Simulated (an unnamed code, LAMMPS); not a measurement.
**Site preference of N in place of O in glassy 67P2O5-20BaO-13Al2O3 (mol %) (86 atoms)**

Aim: make N in place of O at several sites of glassy 67P2O5-20BaO-13Al2O3 (mol %) (86 atoms), relax each, and compare their energies.

Program: the unnamed code. Level of theory: Kohn-Sham DFT, PBE, PAW (set soft_1), plane waves. Results are calculated unless marked as measured.

## Step 1: Starting point

The cell holds 86 atoms: 20 P, 3 Ba, 4 Al and 59 O. Cell: a = 10.771 Å, b = 10.771 Å, c = 10.771 Å, α = 90.0°, β = 90.0°, γ = 90.0°. 86 atoms (20 P, 3 Ba, 4 Al, 59 O) placed at random at 2.81 g/cm³, melted at 4000 K for 10 ps at fixed volume with the Morse and Coulomb pair potential with partial charges (Pedone, Malavasi, Menziani, Cormack and Segre, J. Phys. Chem. B 110, 11780 (2006)). Quenched from 4000 K to 300 K at 20 K/ps and fixed volume, held 10 ps at zero pressure, then minimised at fixed cell.

What the set-up can't give: The quench rate of 20 K/ps is orders of magnitude faster than experiment, which tends to freeze in extra defects. The starting topology of bonds comes from the classical model, and needn't be the one that DFT or experiment would give. Only the Γ point is sampled, in a cell whose shortest periodic width is 11 Å. Spin–orbit coupling is left out, which matters for the levels of the heavy elements.

## Step 2: Single point at the start

The forces at the start show how far the geometry lies from a minimum of this functional.

Contents of input.yaml:

```yaml
crystal:
  lattice:
    - [10.77141, 0.0, 0.0]
    - [0.0, 10.77141, 0.0]
    - [0.0, 0.0, 10.77141]
  atoms:
    - { symbol: P, position: [0.07407, 0.69339, 0.23456] }
    - { symbol: P, position: [0.81905, 0.10532, 0.76899] }
    - { symbol: P, position: [0.21983, 0.94507, 0.4411] }
    - { symbol: P, position: [0.12817, 0.23153, 0.04379] }
    - { symbol: P, position: [0.20863, 0.005, 0.88252] }
    - { symbol: P, position: [0.03705, 0.3251, 0.44305] }
    - { symbol: P, position: [0.62757, 0.00762, 0.15503] }
    - { symbol: P, position: [0.51261, 0.72726, 0.9379] }
    - { symbol: P, position: [0.79791, 0.78153, 0.56813] }
    - { symbol: P, position: [0.47659, 0.54721, 0.46054] }
    - { symbol: P, position: [0.53003, 0.52754, 0.7349] }
    - { symbol: P, position: [0.43902, 0.09305, 0.54629] }
    - { symbol: P, position: [0.86146, 0.94881, 0.99703] }
    - { symbol: P, position: [0.83992, 0.35973, 0.64904] }
    - { symbol: P, position: [0.19062, 0.56911, 0.46543] }
    - { symbol: P, position: [0.61402, 0.29395, 0.14764] }
    - { symbol: P, position: [0.78292, 0.01617, 0.39537] }
    - { symbol: P, position: [0.34962, 0.40189, 0.10714] }
    - { symbol: P, position: [0.39472, 0.27537, 0.76512] }
    - { symbol: P, position: [0.24497, 0.76617, 0.02285] }
    - { symbol: Ba, position: [0.84101, 0.55982, 0.94599] }
    - { symbol: Ba, position: [0.12778, 0.49732, 0.80406] }
    - { symbol: Ba, position: [0.77398, 0.55274, 0.27474] }
    - { symbol: Al, position: [0.59078, 0.91945, 0.72781] }
    - { symbol: Al, position: [0.02314, 0.92345, 0.66451] }
    - { symbol: Al, position: [0.03555, 0.03019, 0.23702] }
    - { symbol: Al, position: [0.63098, 0.28312, 0.44333] }
    - { symbol: O, position: [0.25666, 0.28826, 0.77158] }
    - { symbol: O, position: [0.11718, 0.93934, 0.53817] }
    - { symbol: O, position: [0.74474, 0.12864, 0.46854] }
    - { symbol: O, position: [0.61338, 0.68113, 0.02023] }
    - { symbol: O, position: [0.31931, 0.0391, 0.49151] }
    - { symbol: O, position: [0.28457, 0.8218, 0.43439] }
    - { symbol: O, position: [0.54406, 0.84531, 0.86558] }
    - { symbol: O, position: [0.23087, 0.90409, 0.98345] }
    - { symbol: O, position: [0.12857, 0.63057, 0.35201] }
    - { symbol: O, position: [0.51175, 0.57616, 0.6004] }
    - { symbol: O, position: [0.16899, 0.12195, 0.95635] }
    - { symbol: O, position: [0.91871, 0.805, 0.63626] }
    - { symbol: O, position: [0.61675, 0.15005, 0.13083] }
    - { symbol: O, position: [0.47787, 0.34121, 0.13877] }
    - { symbol: O, position: [0.69691, 0.36567, 0.06433] }
    - { symbol: O, position: [0.5105, 0.15984, 0.44552] }
    - { symbol: O, position: [0.32006, 0.01852, 0.80257] }
    - { symbol: O, position: [0.30637, 0.47834, 0.21385] }
    - { symbol: O, position: [0.13098, 0.43526, 0.46512] }
    - { symbol: O, position: [0.33316, 0.5542, 0.46177] }
    - { symbol: O, position: [0.1682, 0.97797, 0.31359] }
    - { symbol: O, position: [0.78625, 0.89658, 0.47468] }
    - { symbol: O, position: [0.51434, 0.41158, 0.45016] }
    - { symbol: O, position: [0.0746, 0.16866, 0.1563] }
    - { symbol: O, position: [0.50935, 0.94306, 0.13724] }
    - { symbol: O, position: [0.04341, 0.31822, 0.97718] }
    - { symbol: O, position: [0.51027, 0.98576, 0.60311] }
    - { symbol: O, position: [0.68616, 0.99686, 0.28741] }
    - { symbol: O, position: [0.35874, 0.47437, 0.98908] }
    - { symbol: O, position: [0.44555, 0.41045, 0.73566] }
    - { symbol: O, position: [0.49572, 0.63178, 0.82691] }
    - { symbol: O, position: [0.72904, 0.35879, 0.56141] }
    - { symbol: O, position: [0.10216, 0.95912, 0.80256] }
    - { symbol: O, position: [0.85924, 0.05981, 0.9011] }
    - { symbol: O, position: [0.9513, 0.32154, 0.5607] }
    - { symbol: O, position: [0.95304, 0.36573, 0.34026] }
    - { symbol: O, position: [0.42501, 0.19571, 0.64754] }
    - { symbol: O, position: [0.9888, 0.7941, 0.27856] }
    - { symbol: O, position: [0.10777, 0.20775, 0.43268] }
    - { symbol: O, position: [0.86197, 0.82929, 0.92947] }
    - { symbol: O, position: [0.65869, 0.30786, 0.28159] }
    - { symbol: O, position: [0.90315, 0.04134, 0.32859] }
    - { symbol: O, position: [0.54276, 0.62293, 0.36726] }
    - { symbol: O, position: [0.24925, 0.29998, 0.08299] }
    - { symbol: O, position: [0.3843, 0.74015, 0.00209] }
    - { symbol: O, position: [0.79647, 0.66175, 0.49982] }
    - { symbol: O, position: [0.7375, 0.96616, 0.07066] }
    - { symbol: O, position: [0.65687, 0.4863, 0.76726] }
    - { symbol: O, position: [0.8975, 0.46583, 0.7166] }
    - { symbol: O, position: [0.18189, 0.74218, 0.14908] }
    - { symbol: O, position: [0.46227, 0.23437, 0.87847] }
    - { symbol: O, position: [0.68977, 0.80385, 0.65702] }
    - { symbol: O, position: [0.17272, 0.6942, 0.92919] }
    - { symbol: O, position: [0.96756, 0.96625, 0.08606] }
    - { symbol: O, position: [0.82074, 0.24487, 0.73894] }
    - { symbol: O, position: [0.99913, 0.60518, 0.15645] }
    - { symbol: O, position: [0.69196, 0.0471, 0.75751] }
    - { symbol: O, position: [0.1588, 0.62217, 0.58902] }
    - { symbol: O, position: [0.90844, 0.04531, 0.67938] }
kpoints:
  mp_grid: { grid: [1, 1, 1] }
hamiltonian:
  xc: pbe
  pseudopotentials: { kind: paw, paw: { folder: soft_1 } }
scf:
  occupations: { method: fixed }
output:
  forces: true
```

Command:

```
$ dft run input.yaml --threads 4 --pin off --max-ram 8192MiB --backend cpu --events-out ev --progress --plain --runs-dir out
```

Numbers of over 12 decimals in the logs are rounded to 6 here.

What it wrote:

```text
Engine: dft, aarch64-unknown-linux-gnu
Pseudopotentials: kind: paw
Pseudopotential: P, paw, valence charge 5, recommended cutoff 420 eV (normal), soft_1/P.paw
Pseudopotential: Ba, paw, valence charge 10, recommended cutoff 420 eV (normal), soft_1/Ba.paw
Pseudopotential: Al, paw, valence charge 3, recommended cutoff 420 eV (normal), soft_1/Al.paw
Pseudopotential: O, paw, valence charge 6, recommended cutoff 420 eV (normal), soft_1/O.paw
[... 5 lines on functional and potentials left out ...]
Crystal: 86 atoms, lattice volume = 1249.734 Å³
Basis set: ecut = 420 eV, 24303 PW (Γ), exchange–correlation on 144×144×144 points (8 copies of the dense FFT grid, shifted against one another)
Bands: 334, of which v1, the nominal top of the filled ones, is band 248 counted from 1 (247 counted from 0)
Symmetry: 1 space group operations
Space group: P1 (ITA 1), of the structure as read, at distance tolerance 1.1e-4 Å
k-points: 1
[... 9 lines on functional and potentials left out ...]
Initial density: superposition of atomic densities (chi_scale 0.1, normalization cell, long waves 7 % of neutral atoms (reshape's long-wave potential 1.07 eV rms, cloud 2.81 Å wide))
Initial wavefunctions: pseudopotential atomic-orbital guess
Functional: x = pbe(κ = 0.804, μ = 0.219515), c = pbe(β = 0.066725)
SCF iter   1: F=—  HF=-68691.775083 eV  |F-HF|=—  |Δ(HF+E_count)|=         —  Δρ=1.23e-1  dr2=3.43e2  ethr=3.10e-3  ⟨swp⟩=6.0  Hψ=1233  notcnv=0  defer=84
preconditioner: auto → Resta (q_TF=auto, 2.339 Å⁻¹)  ε∞=2.9  [insulator: Δε(μ)=0.070 eV  Ē_g=16.734 eV  n_scr=256 (ndim 8)  ℏωp=23.3 eV  f_vac=0.102  ε∞_Penn≈2.9]
SCF iter   2: F=—  HF=-68650.726189 eV  |F-HF|=—  |Δ(HF+E_count)|=    4.10e1  Δρ=7.30e-2  dr2=5.81e1  ethr=3.10e-3  ⟨swp⟩=10.0  Hψ=871  notcnv=0  defer=84
SCF iter   3: F=—  HF=-68634.684560 eV  |F-HF|=—  |Δ(HF+E_count)|=    1.60e1  Δρ=2.77e-2  dr2=1.14e1  ethr=3.10e-3  ⟨swp⟩=6.0  Hψ=763  notcnv=0  defer=72
automatic band count: iteration 3 solves 323 bands in place of 334: the levels show a gap, and the empty bands left out lie too high to hold charge; the band table lists the bands solved (type scf.n_extra_bands for more)
SCF iter   4: F=—  HF=-68631.535054 eV  |F-HF|=—  |Δ(HF+E_count)|=    3.15e0  Δρ=1.05e-2  dr2=1.25e0  ethr=2.29e-3  ⟨swp⟩=4.0  Hψ=551  notcnv=0  defer=71
SCF iter   5: F=—  HF=-68631.416609 eV  |F-HF|=—  |Δ(HF+E_count)|=   1.18e-1  Δρ=6.27e-3  dr2=4.48e-1  ethr=2.51e-4  ⟨swp⟩=5.0  Hψ=503  notcnv=0  defer=73
SCF iter   6: F=—  HF=-68631.334092 eV  |F-HF|=—  |Δ(HF+E_count)|=   8.25e-2  Δρ=1.99e-3  dr2=4.64e-2  ethr=9.03e-5  ⟨swp⟩=4.0  Hψ=594  notcnv=0  defer=73
SCF iter   7: F=—  HF=-68631.337974 eV  |F-HF|=—  |Δ(HF+E_count)|=   3.88e-3  Δρ=6.86e-4  dr2=5.54e-3  ethr=9.35e-6  ⟨swp⟩=4.0  Hψ=518  notcnv=0  defer=73
SCF iter   8: F=—  HF=-68631.338762 eV  |F-HF|=—  |Δ(HF+E_count)|=   7.88e-4  Δρ=2.52e-4  dr2=7.75e-4  ethr=1.12e-6  ⟨swp⟩=3.0  Hψ=476  notcnv=0  defer=73
SCF iter   9: F=—  HF=-68631.338928 eV  |F-HF|=—  |Δ(HF+E_count)|=   1.65e-4  Δρ=9.43e-5  dr2=1.14e-4  ethr=1.56e-7  ⟨swp⟩=3.0  Hψ=557  notcnv=0  defer=73
SCF iter  10: F=—  HF=-68631.338949 eV  |F-HF|=—  |Δ(HF+E_count)|=   2.09e-5  Δρ=3.94e-5  dr2=1.73e-5  ethr=2.30e-8  ⟨swp⟩=3.0  Hψ=481  notcnv=0  defer=73
SCF iter  11: F=—  HF=-68631.340913 eV  |F-HF|=—  |Δ(HF+E_count)|=   1.96e-3  Δρ=1.75e-5  dr2=3.18e-6  ethr=3.48e-9  ⟨swp⟩=3.0  Hψ=680  notcnv=0  defer=73
SCF iter  12: F=—  HF=-68631.340913 eV  |F-HF|=—  |Δ(HF+E_count)|=   2.28e-7  Δρ=5.55e-6  dr2=3.72e-7  ethr=6.41e-10  ⟨swp⟩=3.0  Hψ=466  notcnv=0  defer=73
SCF iter  13: F=-68631.340913 eV  HF=-68631.340913 eV  |F-HF|=1.83e-9  |Δ(HF+E_count)|=   2.11e-7  Δρ=2.03e-6  dr2=5.09e-8  ethr=2.02e-11  ⟨swp⟩=6.0  Hψ=1133  notcnv=0
SCF 1 converged in 13 iterations: F = -68631.340913 eV  dr2 = 5.09e-8
  greatest PAW one-centre occupation: 0.955 electrons in one spin orbital (limit 2), on the Ba atom at site 21 (counted from 0), in its partial waves of l = 0
SCF converged after 13 iterations
Free energy (F): -68631.340913 eV
Harris-Foulkes:  -68631.340913 eV  (|F-HF|=1.83e-9)
Internal energy: -68631.340913 eV  (E = F + TS)
E sigma→0 (E₀):  -68631.340913 eV
Fermi energy:    4.201490 eV
--- Per-component energies (eV) ---
  E_band       = -2726.911339
  E_kinetic    = 12234.450415
  E_local      = -35701.863696  (includes V_loc(G=0)·N_el)
  E_nonlocal   = 4003.182586
  E_hartree    = 13409.190018
  E_xc         = -6473.976010
  E_vxc        = -7171.097911  (∫ρ·V_xc dr)
  E_paw        = -38270.616097  (= ΣΔE_a)
  E_vpaw       = -2910.012202  (= ΣTr[D̂ρ^β])
  E_aug_tail   = 0.046806  (compensation charges beyond the density's cutoff)
  E_ewald      = -17831.754936
  E_smearing   = -0.000000  (= −TS)
  E_closure    = 0.000000  (closes the sum)
  Σ components = -68631.340913   (vs F -68631.340913, Δ=0.00e0)
--- Forces (eV/Å), atoms counted from 1 ---
  atom   1  P     -3.75985032     0.80790971    -0.33918736
  atom   2  P     -0.14610172    -3.75789439    -1.68391482
  atom   3  P      0.42500772    -4.84257584    -0.16151955
  atom   4  P     -0.32693755     0.98746069     0.41412257
  atom   5  P      2.00646832     0.66971690    -3.71125511
  atom   6  P     -0.36292358    -1.55360284    -3.08455551
  atom   7  P     -1.22014089    -0.40728123     0.09434251
  atom   8  P      2.52532245     0.05212049    -0.32526333
  atom   9  P     -0.32696417    -0.88103089     0.14006048
  atom  10  P      1.89114348    -1.83124764    -1.77972720
  atom  11  P      1.65639194    -2.84214876     0.39784660
  atom  12  P      0.77918274     0.25385743     0.11402639
  atom  13  P      1.38934271    -1.45722304     0.25441650
  atom  14  P      1.25105829     0.04466375    -3.12306025
[...]
atom  85  O     -0.12837936     0.37948651     0.13224942
  atom  86  O      0.53375631     0.50710674    -0.29433817
  max |Σ_I F_I| component: 6.76e-5 eV/Å
```

The job ended after 16 s (4 threads of Arm Neoverse V1, shared host; peak memory 1.4 GiB; 61 s of CPU time).

The r.m.s. force at the start is 1.2 eV/Å.

## Step 3: Relaxation

The atoms are relaxed in the fixed cell, aiming at the force tolerance of the input.

Contents of input.yaml:

```yaml
crystal:
  lattice:
    - [10.77141, 0.0, 0.0]
    - [0.0, 10.77141, 0.0]
    - [0.0, 0.0, 10.77141]
  atoms:
    [... the 86 atom lines of step 2 ...]
kpoints:
  mp_grid: { grid: [1, 1, 1] }
hamiltonian:
  xc: pbe
  pseudopotentials: { kind: paw, paw: { folder: soft_1 } }
scf:
  occupations: { method: fixed }
output:
  forces: true
relax:
  f_tol: 0.05
  max_steps: 120
```

What it wrote:

```text
[...]
Crystal: 86 atoms, lattice volume = 1249.734 Å³
Basis set: ecut = 420 eV, 24303 PW (Γ), exchange–correlation on 144×144×144 points (8 copies of the dense FFT grid, shifted against one another)
Bands: 334, of which v1, the nominal top of the filled ones, is band 248 counted from 1 (247 counted from 0)
Symmetry: 1 space group operations
[...]
k-points: 1
[...]
SCF iter   1: F=—  HF=-68691.775091 eV  |F-HF|=—  |Δ(HF+E_count)|=         —  Δρ=1.23e-1  dr2=3.43e2  ethr=3.10e-3  ⟨swp⟩=6.0  Hψ=1233  notcnv=0  defer=84
[...]
SCF iter   5: F=—  HF=-68631.416616 eV  |F-HF|=—  |Δ(HF+E_count)|=   1.18e-1  Δρ=6.27e-3  dr2=4.48e-1  ethr=2.51e-4  ⟨swp⟩=5.0  Hψ=503  notcnv=0  defer=73
[...]
SCF iter   9: F=—  HF=-68631.340893 eV  |F-HF|=—  |Δ(HF+E_count)|=   1.60e-4  Δρ=9.32e-5  dr2=1.13e-4  ethr=1.56e-7  ⟨swp⟩=3.0  Hψ=605  notcnv=0  defer=73
SCF iter  10: F=-68631.340906 eV  HF=-68631.340911 eV  |F-HF|=4.30e-6  |Δ(HF+E_count)|=   1.71e-5  Δρ=3.86e-5  dr2=1.67e-5  ethr=1.26e-8  ⟨swp⟩=4.0  Hψ=1189  notcnv=0
SCF 1 converged in 10 iterations: F = -68631.340906 eV  dr2 = 1.67e-5
[...]
relax step   1: F+E_penalty+E_count = -68631.34090623 eV  Δ(F+E_penalty+E_count) = +0.000e0 eV  max|allowed force component| = 4.842e0 eV/Å  Δτ_max = 0.0000 Å  (10 SCF iters, dr2 threshold 6.25e-5 eV, accepted)
[... from here on, the SCF cycles and remarks between the steps are left out ...]
relax step   2: F+E_penalty+E_count = -68633.93958422 eV  Δ(F+E_penalty+E_count) = -2.599e0 eV  max|allowed force component| = 3.799e0 eV/Å  Δτ_max = 0.1968 Å  (6 SCF iters, dr2 threshold 1.00e-4 eV, accepted)
relax step   3: F+E_penalty+E_count = -68636.80316939 eV  Δ(F+E_penalty+E_count) = -2.864e0 eV  max|allowed force component| = 1.516e0 eV/Å  Δτ_max = 0.1968 Å  (7 SCF iters, dr2 threshold 1.00e-4 eV, accepted)
relax step   4: F+E_penalty+E_count = -68637.90226572 eV  Δ(F+E_penalty+E_count) = -1.099e0 eV  max|allowed force component| = 1.227e0 eV/Å  Δτ_max = 0.1975 Å  (7 SCF iters, dr2 threshold 1.00e-4 eV, accepted)
relax step   5: F+E_penalty+E_count = -68638.85285908 eV  Δ(F+E_penalty+E_count) = -9.506e-1 eV  max|allowed force component| = 6.711e-1 eV/Å  Δτ_max = 0.2000 Å  (6 SCF iters, dr2 threshold 1.00e-4 eV, accepted)
relax step   6: F+E_penalty+E_count = -68639.28797566 eV  Δ(F+E_penalty+E_count) = -4.351e-1 eV  max|allowed force component| = 8.991e-1 eV/Å  Δτ_max = 0.2000 Å  (7 SCF iters, dr2 threshold 1.00e-4 eV, accepted)
relax step   7: F+E_penalty+E_count = -68639.49148398 eV  Δ(F+E_penalty+E_count) = -2.035e-1 eV  max|allowed force component| = 7.867e-1 eV/Å  Δτ_max = 0.1937 Å  (6 SCF iters, dr2 threshold 1.00e-4 eV, accepted)
relax step   8: F+E_penalty+E_count = -68639.72572783 eV  Δ(F+E_penalty+E_count) = -2.342e-1 eV  max|allowed force component| = 6.253e-1 eV/Å  Δτ_max = 0.2000 Å  (6 SCF iters, dr2 threshold 1.00e-4 eV, accepted)
relax step   9: F+E_penalty+E_count = -68639.83961486 eV  Δ(F+E_penalty+E_count) = -1.139e-1 eV  max|allowed force component| = 4.881e-1 eV/Å  Δτ_max = 0.1602 Å  (6 SCF iters, dr2 threshold 1.00e-4 eV, accepted)
relax step  10: F+E_penalty+E_count = -68640.02560291 eV  Δ(F+E_penalty+E_count) = -1.860e-1 eV  max|allowed force component| = 2.931e-1 eV/Å  Δτ_max = 0.2000 Å  (6 SCF iters, dr2 threshold 1.00e-4 eV, accepted)
relax step  11: F+E_penalty+E_count = -68640.08091146 eV  Δ(F+E_penalty+E_count) = -5.531e-2 eV  max|allowed force component| = 1.813e-1 eV/Å  Δτ_max = 0.0724 Å  (6 SCF iters, dr2 threshold 3.10e-5 eV, accepted)
relax step  12: F+E_penalty+E_count = -68640.10444120 eV  Δ(F+E_penalty+E_count) = -2.353e-2 eV  max|allowed force component| = 3.967e-1 eV/Å  Δτ_max = 0.1523 Å  (7 SCF iters, dr2 threshold 1.19e-5 eV, accepted)
relax step  13: F+E_penalty+E_count = -68640.17842396 eV  Δ(F+E_penalty+E_count) = -7.398e-2 eV  max|allowed force component| = 3.201e-1 eV/Å  Δτ_max = 0.2000 Å  (6 SCF iters, dr2 threshold 6.02e-5 eV, accepted)
relax step  14: F+E_penalty+E_count = -68640.26312856 eV  Δ(F+E_penalty+E_count) = -8.470e-2 eV  max|allowed force component| = 2.068e-1 eV/Å  Δτ_max = 0.2000 Å  (6 SCF iters, dr2 threshold 6.67e-5 eV, accepted)
relax step  15: F+E_penalty+E_count = -68640.26652307 eV  Δ(F+E_penalty+E_count) = -3.395e-3 eV  max|allowed force component| = 5.778e-1 eV/Å  Δτ_max = 0.1970 Å  (7 SCF iters, dr2 threshold 1.78e-5 eV, accepted)
relax step  16: F+E_penalty+E_count = -68640.30034403 eV  Δ(F+E_penalty+E_count) = -3.382e-2 eV  max|allowed force component| = 3.635e-1 eV/Å  Δτ_max = 0.1686 Å  (6 SCF iters, dr2 threshold 1.00e-4 eV, accepted)
relax step  17: F+E_penalty+E_count = -68640.32478860 eV  Δ(F+E_penalty+E_count) = -2.444e-2 eV  max|allowed force component| = 2.428e-1 eV/Å  Δτ_max = 0.1007 Å  (6 SCF iters, dr2 threshold 5.23e-5 eV, accepted)
relax step  18: F+E_penalty+E_count = -68640.27735361 eV  Δ(F+E_penalty+E_count) = +4.743e-2 eV  max|allowed force component| = 9.445e-1 eV/Å  Δτ_max = 0.2000 Å  (7 SCF iters, dr2 threshold 2.33e-5 eV, rejected (line search))
relax step  19: F+E_penalty+E_count = -68640.35725144 eV  Δ(F+E_penalty+E_count) = -3.246e-2 eV  max|allowed force component| = 9.412e-2 eV/Å  Δτ_max = 0.1000 Å  (9 SCF iters, accepted)
relax step  20: F+E_penalty+E_count = -68640.36384947 eV  Δ(F+E_penalty+E_count) = -6.598e-3 eV  max|allowed force component| = 8.622e-2 eV/Å  Δτ_max = 0.0490 Å  (9 SCF iters, accepted)
relax step  21: F+E_penalty+E_count = -68640.36768164 eV  Δ(F+E_penalty+E_count) = -3.832e-3 eV  max|allowed force component| = 6.404e-2 eV/Å  Δτ_max = 0.0394 Å  (9 SCF iters, accepted)
relax step  22: F+E_penalty+E_count = -68640.34979157 eV  Δ(F+E_penalty+E_count) = +1.789e-2 eV  max|allowed force component| = 1.751e-1 eV/Å  Δτ_max = 0.1221 Å  (9 SCF iters, rejected (line search))
relax step  23: F+E_penalty+E_count = -68640.37156915 eV  Δ(F+E_penalty+E_count) = -3.888e-3 eV  max|allowed force component| = 4.269e-2 eV/Å  Δτ_max = 0.0360 Å  (9 SCF iters, accepted)
SCF converged after 9 iterations
Free energy (F): -68640.371569 eV
[...]
Internal energy: -68640.371569 eV  (E = F + TS)
E sigma→0 (E₀):  -68640.371569 eV
Fermi energy:    3.267341 eV
[...]
Σ components = -68640.371569   (vs F -68640.371569, Δ=0.00e0)
--- Forces (eV/Å), atoms counted from 1 ---
  atom   1  P      0.00133263    -0.02277483     0.00235480
  atom   2  P     -0.00084968     0.00172939     0.01443156
  atom   3  P     -0.02421218    -0.00982450     0.00185976
  atom   4  P     -0.01316168    -0.00757992     0.00518733
[...]
atom  86  O     -0.00799279     0.00399824    -0.00626164
  max |Σ_I F_I| component: 6.78e-5 eV/Å
--- Relaxed structure (23 steps of the walk, 21 accepted, 0 SCFs on fresh bases) ---
  F+E_penalty+E_count = -68640.37156915 eV   max|allowed force component| = 4.269e-2 eV/Å
  atoms:
    - { symbol: P, position: [0.086885, 0.690433, 0.232170] }
    - { symbol: P, position: [0.828816, 0.094725, 0.781356] }
    - { symbol: P, position: [0.237999, 0.961398, 0.442826] }
    - { symbol: P, position: [0.134383, 0.195092, 0.036699] }
[...]
- { symbol: O, position: [0.930584, 0.051819, 0.695544] }
```

The job ended after 3.7 min (4 threads; peak memory 1.4 GiB; 14 min of CPU time).

The relaxation converged after 23 steps, 9.03 eV below its start, with a largest force component of 0.043 eV/Å.

[end of part 1 of 4]

[Logs are printed without paths, hosts, clocks, repeated set-up lines and the standing remarks that a program may print on its own settings, such as how far it seeks lower states.]

[Hosts, paths, dates, database ids (printed as entryN), source tags and the programs' standing remarks are cut or masked in the printed files.]
